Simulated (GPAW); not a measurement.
An input for GPAW 26.7.0 (Li2HN (Imm2)):

```python
import json
import numpy as np
from gpaw.mpi import world
from gpaw.response.g0w0 import G0W0

gw = G0W0('full.gpw',
    filename='gw',
    kpts=[0, 17],
    bands=(2, 6),
    ecut=130.0,
    integrate_gamma='WS',
    ppa=True,
    ecut_extrapolation=True)
gw.calculate()
res = {mode: {k: v for k, v in r.items() if k != 'sigma_eskwn'}
       for mode, r in gw.all_results.items()}

if world.rank == 0:
    with open('result.json', 'w') as f:
        json.dump(res, f, default=lambda x: x.tolist())
```

```sh
mpirun -n 4 gpaw python run.py
```

The stored states that it reads are on a 4×4×4 mesh. It takes space group Imm2 (No. 44, orthorhombic). The conventional cell has a = 3.546 Å, b = 5.415 Å, c = 3.455 Å, α = 90.00°, β = 90.00°, γ = 90.00°. Nearest to Li lie 1 H at 1.82 Å and 3 N at 2.11 to 2.14 Å. H has 1 N at 1.03 Å and 2 Li at 1.82 Å nearest. Nearest to N lie 1 H at 1.03 Å and 6 Li at 2.11 to 2.14 Å. Farther neighbours and most contacts between anions are not listed.

Q: How long will it take on 4 MPI ranks of Arm Neoverse V2, shared host, and how much memory?

It took 44 s; on shared hardware allow 22 s to 87 s. Peak host memory was 0.98 GiB.

The screening grows as filled bands × empty bands × pairs of k points, times the square of the screening basis for the matrix.

[Paths, hosts, dates, memory and timing lines, banners, echoed tables and standing remarks are left out of the program output.]

[Logs are printed without paths, hosts, clocks, repeated set-up lines and the standing remarks that a program may print on its own settings, such as how far it seeks lower states.]

[Runs of the session that timed out or met a known fault of the program may be left out.]

[Hosts, paths, dates, database ids (printed as entryN), source tags and the programs' standing remarks are cut or masked in the printed files.]
